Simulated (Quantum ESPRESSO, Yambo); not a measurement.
# CsI (Pm-3m): G0W0 with Yambo, start to end, part 3 of 3

Wanted: ground state, empty states, screening and self-energy for CsI (Pm-3m).

Quantum ESPRESSO 7.5 and Yambo 5.3.0; PBE and many-body steps on it, plane waves. Known limits of the many-body steps: not at the basis limit; no spin-orbit coupling.

So far. Step 3 (Bands along the symmetry lines): The gap is 3.887 eV, as in the run before at this level. Step 4 (Empty states on the mesh, 4×4×4 mesh, 82 bands): On this mesh the gap is 3.887 eV.

### 6. Screening and self-energy, 4×4×4 mesh, 82 bands, screening to 88.4 eV

G0W0 replaces the xc potential by the self-energy, built once from these orbitals. Only a window of levels is corrected, while the sums run over the empty bands that the input names.

This step: G0W0 on PBE, plane waves, norm-conserving pseudopotentials.

File gw1.in:

```
HF_and_locXC
gw0
dyson
ppa
em1d
rim_cut
RandQpts= 1000000
RandGvec= 1 RL
EXXRLvcs= 76 Ry
VXCRLvcs= 304 Ry
Chimod= "HARTREE"
% BndsRnXp
 1 | 82 |
%
NGsBlkXp= 6.5 Ry
% LongDrXp
 1 | 1 | 1 |
%
% GbndRnge
 1 | 82 |
%
DysSolver= "n"
ExtendOut
PPAPntXp= 27.21138 eV
% QPkrange
 1 | 10 | 11 | 21 |
%
```

Launch:

```bash
> OMP_NUM_THREADS=1 mpirun -n 4 yambo -F gw1.in -J gw1 -C gw1 > gw1.log
```

The log of the run:

```text
 Yambo, version 5.3.0

 [02] CORE Variables Setup
 =========================

  [... cell, symmetries and grids as in the set-up ...]

  [02.05] Energies & Occupations
  ==============================

  [X] === General ===
  [X] Electronic Temperature                        :  0.000000  0.000000 [eV K]
  [X] Bosonic    Temperature                        :  0.000000  0.000000 [eV K]
  [X] Finite Temperature mode                       : no
  [X] El. density                                   :  0.35700E+24 [cm-3]
  [X] Fermi Level                                   :  4.500338 [eV]

  [X] === Gaps and Widths ===
  [X] Conduction Band Min                           :  3.887360 [eV]
  [X] Valence Band Max                              :  0.000000 [eV]
  [X] Filled Bands                                  :  17
  [X] Empty Bands                                   :   18   82
  [X] Direct Gap                                    :  3.972814 [eV]
  [X] Direct Gap localized at k                     :  1
  [X] Indirect Gap                                  :  3.887360 [eV]
  [X] Indirect Gap between kpts                     :   6   1
  [X] Last valence band width                       :  1.295029 [eV]
  [X] 1st conduction band width                     :  3.311567 [eV]

 [03] Transferred momenta grid and indexing
 ==========================================

 IBZ Q-points                                      :  10
 BZ  Q-points                                      :   64

 K/Q-points units:
 rlu = crystal or reduced units; cc = cartesian coordinates; iku = interal k-units

 Q [ 1]         [rlu]:  0.000000  0.000000  0.000000
 Q [ 2]         [rlu]:  0.000000  0.000000  0.250000
 Q [ 3]         [rlu]:  0.000000  0.000000 -0.500000
 Q [ 4]         [rlu]:  0.000000  0.250000  0.250000
 Q [ 5]         [rlu]:  0.000000  0.250000 -0.500000
 Q [ 6]         [rlu]:  0.000000 -0.500000 -0.500000
 Q [ 7]         [rlu]:  0.250000  0.250000  0.250000
 Q [ 8]         [rlu]:  0.250000  0.250000 -0.500000
 Q [ 9]         [rlu]:  0.250000 -0.500000 -0.500000
 Q [10]         [rlu]: -0.500000 -0.500000 -0.500000

 [04] Coloumb potential Random Integration (RIM)
 ===============================================

  [04.01] RIM initialization
  ==========================

  * Diagonal components only detected *

  8 x (sBL volume)        :  0.048244 [a.u.]
  sBZ random points       :  1000000
  Points outside the sBZ  :   7992674
  RL volume               :  0.385954 [a.u.]
  Integrated volume       :  0.386308 [a.u.]

  [04.02] RIM integrals
  =====================

  Gamma point sphere radius             :  0.066034 [a.u.]
  Points outside the sphere             :   799758
  [Int_sBZ(q=0) 1/q^2]*(Vol_sBZ)^(-1/3) =:  7.677921
                                 should be <:  7.795600

  Summary of Coulomb integrals for non-metallic bands |Q|[au] RIM/Bare

  Q [1] 0.100000E-4 0.984904 * Q [2] 0.182020 1.050352
  Q [4] 0.257415 1.048056 * Q [7] 0.315267 1.034451
  Q [3] 0.364040 1.019613 * Q [5] 0.407009 1.017752
  Q [8] 0.445856 1.015471 * Q [6] 0.514830 1.012155
  Q [9] 0.546059 1.010963 * Q [10] 0.630535 1.008585

 [05] Dipoles
 ============

  [05.01] Setup: observables and procedures
  =========================================

  [WARNING] [x,Vnl] slows the Dipoles computation. To neglect it rename the ns.kb_pp file

 [06] Dynamic Dielectric Matrix (PPA)
 ====================================

 [WR./gw1//ndb.pp]---------------------------------------------------------------
  Brillouin Zone Q/K grids (IBZ/BZ)                :   10   64   10   64
  RL vectors                                       :   8829 [WF]
  Coulomb cutoff potential                         : none
  Electronic Temperature                           :  0.000000 [K]
  Bosonic    Temperature                           :  0.000000 [K]
  PPA    diel. fun.  energies                      : Perdew, Burke & Ernzerhof(X)+Perdew, Burke & Ernzerhof(C)
  wavefunctions                                    : Perdew, Burke & Ernzerhof(X)+Perdew, Burke & Ernzerhof(C)
  Global Gauge                                     : length
  X matrix size                                    :  179
  X band range                                     :    1   82
  X e/h energy range                               : -1.000000 -1.000000 [eV]
  X Time ordering                                  : R
  X Hxc Kernel                                     : HARTREE
  X Drude frequency                                :  0.000000  0.000000
  X poles                                          :  100.0000 [o/o]
  RL vectors in the sum                            :   8829
  [r,Vnl] included                                 : yes
  Field direction                                  :  0.577350E-5  0.577350E-5  0.577350E-5
  BZ energy Double Grid                            : no
  BZ energy DbGd points                            : 0
  BZ Q point size factor                           : -1.000000
  X Optical Averaged directions                    : none

 [07] Local Exchange-Correlation + Non-Local Fock
 ================================================

 [VXC] Plane waves :   57555
 [EXS] Plane waves :   7153

 QP @ state[ 1 ] K range:   1  10
 QP @ state[ 1 ] b range:  11  21

 [xc] Functional : Perdew, Burke & Ernzerhof(X)+Perdew, Burke & Ernzerhof(C)
 [xc] LIBXC used to calculate xc functional
  PP Number of Atomic Species                      :  2
  NLCC RL compoments                               :   57555
  PP Number of Atomic Species                      :  2
  NLCC RL compoments                               :   57555

 [xc] E_xc :  -25.08192 [Ha]
      E_xc :  -50.16385 [Ry]

  Local XC kind (lXC) : Perdew, Burke & Ernzerhof(X)+Perdew, Burke & Ernzerhof(C)
  Non-Local XC kind (nlXC) : Hartree-Fock

  Corrections @ K [1] :  [eV]
 <11|nlXC|11> = -22.32792 -0.23631E-16 <11|lXC|11> = -15.34675 -0.18882E-15
 <12|nlXC|12> = -17.36316 -0.10462E-16 <12|lXC|12> = -12.98571 -0.23602E-15
 <13|nlXC|13> = -17.36313 -0.70705E-17 <13|lXC|13> = -12.98571  0.37604E-21
 <14|nlXC|14> = -17.36311  0.42938E-17 <14|lXC|14> = -12.98571 -0.94408E-16
 <15|nlXC|15> = -16.09351  0.77345E-17 <15|lXC|15> = -13.12568 -0.47053E-23
 <16|nlXC|16> = -16.09340 -0.79857E-17 <16|lXC|16> = -13.12568 -0.53942E-25
 <17|nlXC|17> = -16.09338  0.30456E-17 <17|lXC|17> = -13.12568  0.18882E-15
 <18|nlXC|18> = -3.927447 -0.43583E-18 <18|lXC|18> = -7.598704  0.51238E-22
 <19|nlXC|19> = -3.361523  0.18307E-18 <19|lXC|19> = -7.045201 -0.13493E-30
 <20|nlXC|20> = -3.361522 -0.15358E-17 <20|lXC|20> = -7.045201  0.12600E-32
[...]
Corrections @ K [2] :  [eV]
[...]
Corrections @ K [3] :  [eV]
[...]
Corrections @ K [4] :  [eV]
[...]
Corrections @ K [5] :  [eV]
[...]
[... 4 further k-points ...]
  Corrections @ K [10] :  [eV]
[...]
<17|nlXC|17> = -14.91294  0.28778E-17 <17|lXC|17> = -11.48322  0.47204E-16
 <18|nlXC|18> = -3.727689 -0.17299E-17 <18|lXC|18> = -7.816015  0.11916E-24
 <19|nlXC|19> = -3.727639 -0.32567E-18 <19|lXC|19> = -7.816014 -0.49048E-16
 <20|nlXC|20> = -3.727745 -0.16742E-17 <20|lXC|20> = -7.816014 -0.10031E-15
 <21|nlXC|21> = -5.721349  0.10256E-17 <21|lXC|21> = -10.54650  0.35403E-16

  [07.01] Hartree-Fock occupations report
  =======================================

  [Hartree-Fock] === General ===
  [Hartree-Fock] Electronic Temperature             :  0.000000  0.000000 [eV K]
  [Hartree-Fock] Bosonic    Temperature             :  0.000000  0.000000 [eV K]
  [Hartree-Fock] Finite Temperature mode            : no
  [Hartree-Fock] El. density                        :  0.35700E+24 [cm-3]
  [Hartree-Fock] Fermi Level                        :  4.500338 [eV]

  [Hartree-Fock] === Gaps and Widths ===
  [Hartree-Fock] Conduction Band Min                :  7.558618 [eV]
  [Hartree-Fock] Valence Band Max                   : -2.944765 [eV]
  [Hartree-Fock] Filled Bands                       :  17
  [Hartree-Fock] Empty Bands                        :   18   82
  [Hartree-Fock] Direct Gap                         :  10.61178 [eV]
  [Hartree-Fock] Direct Gap localized at k          :  1
  [Hartree-Fock] Indirect Gap                       :  10.50338 [eV]
  [Hartree-Fock] Indirect Gap between kpts          :   6   1
  [Hartree-Fock] Last valence band width            :  1.779980 [eV]
  [Hartree-Fock] 1st conduction band width          :  3.728635 [eV]

 [08] Dyson equation: Newton solver
 ==================================

  [08.01] G0W0 (W PPA)
  ====================

  [  GW  ] Bands range     :    1   82
  [GW/PPA] G damping       :  0.100000 [eV]

  QP @ state[ 1 ] K range:   1  10
  QP @ state[ 1 ] b range:  11  21

   Sc/G bands                                       :    1   82
   Sc/G damping                                     :  0.100000 ev
   Sc bands terminator                              : no
   Sx RL components                                 :   7153

   QP @ state[ 1 ] K range                          :   1  10
   QP @ state[ 1 ] b range                          :  11  21
   GF energies kind                                 : Perdew, Burke & Ernzerhof(X)+Perdew, Burke & Ernzerhof(C)
   GF WF`s kind                                     : Perdew, Burke & Ernzerhof(X)+Perdew, Burke & Ernzerhof(C)
   Xs energies kind                                 : Perdew, Burke & Ernzerhof(X)+Perdew, Burke & Ernzerhof(C)
   Xs WF`s kind                                     : Perdew, Burke & Ernzerhof(X)+Perdew, Burke & Ernzerhof(C)

 [11] Game Over & Game summary
```

Numbers from this step:

```yaml
g0w0_gap_on_the_mesh: 5.520 eV
starting_gap_on_the_mesh: 3.887 eV
k_of_the_valence_top: 0, -0.5, -0.5
k_of_the_conduction_bottom: 0, 0, 0
least_direct_g0w0_gap_on_the_computed_points: 5.622 eV
z_at_the_valence_top: 0.8214
z_at_the_conduction_bottom: 0.8581
```

The gap on the mesh goes from 3.89 eV to 5.52 eV, a correction of +1.63 eV.

Limits: finite bands, cutoff and mesh; no spin-orbit coupling. v1 is the top filled band, c1 the lowest empty one. Levels before and after the correction, in eV, zero at the valence-band top of each column:

|  | conduction bottom | valence top |
| --- | --- | --- |
| Kohn-Sham | 3.89 | 0.00 |
| G0W0 | 5.52 | 0.00 |

|  | level | energy (eV) |
| --- | --- | --- |
| Kohn-Sham | Γ v3-v1 | -0.085 |
| Kohn-Sham | Γ c1 | 3.887 |
| Kohn-Sham | Γ c2-c3 | 4.208 |
| Kohn-Sham | (0 -0.5 -0.5) v3-v2 | -0.852 |
| Kohn-Sham | (0 -0.5 -0.5) v1 | 0.000 |
| Kohn-Sham | (0 -0.5 -0.5) c1 | 4.270 |
| Kohn-Sham | (0 -0.5 -0.5) c2 | 4.944 |
| Kohn-Sham | (0 -0.5 -0.5) c3 | 6.131 |
| G0W0 | Γ v3-v1 | -0.102 |
| G0W0 | Γ c1 | 5.520 |
| G0W0 | Γ c2-c3 | 5.902 |
| G0W0 | (0 -0.5 -0.5) v3-v2 | -1.028 |
| G0W0 | (0 -0.5 -0.5) v1 | 0.000 |
| G0W0 | (0 -0.5 -0.5) c1 | 5.940 |
| G0W0 | (0 -0.5 -0.5) c2 | 6.778 |
| G0W0 | (0 -0.5 -0.5) c3 | 8.148 |

### 7. Where the time went

Times are wall times on the hardware named with each run, good to a factor of about two.

| step | time | memory (GiB) |
| --- | --- | --- |
| ground state | 6.2 s | 0.35 |
| bands along the symmetry lines | 8.3 s | 0.3 |
| empty states on the mesh | 16 s | 0.44 |

### 8. Summary of results

```
PBE gap              : 3.89 eV, indirect
G0W0 gap on the mesh : 5.52 eV
GW settings          : 4×4×4 mesh, 82 bands, screening to 88.4 eV, Godby-Needs plasmon pole
known limits         : not at the basis limit; no spin-orbit coupling
```

G0W0 moves the gap on the mesh from 3.89 eV to 5.52 eV (+1.63 eV), with Z of 0.82 and 0.86 at the edges. The dearest step here is «screening and self-energy». Bands and cutoff are finite, so the gap is not at the basis limit. The miss can reach some tenths of an eV and take either sign; the mesh is an error of its own. The many-body steps are scalar-relativistic: spin-orbit coupling is not in them.

[Paths, hosts, dates, memory and timing lines, banners, echoed tables and standing remarks are left out of the program output.]

[Logs are printed without paths, hosts, clocks, repeated set-up lines and the standing remarks that a program may print on its own settings, such as how far it seeks lower states.]

[Runs of the session that timed out or met a known fault of the program may be left out.]

[Hosts, paths, dates, database ids (printed as entryN), source tags and the programs' standing remarks are cut or masked in the printed files.]
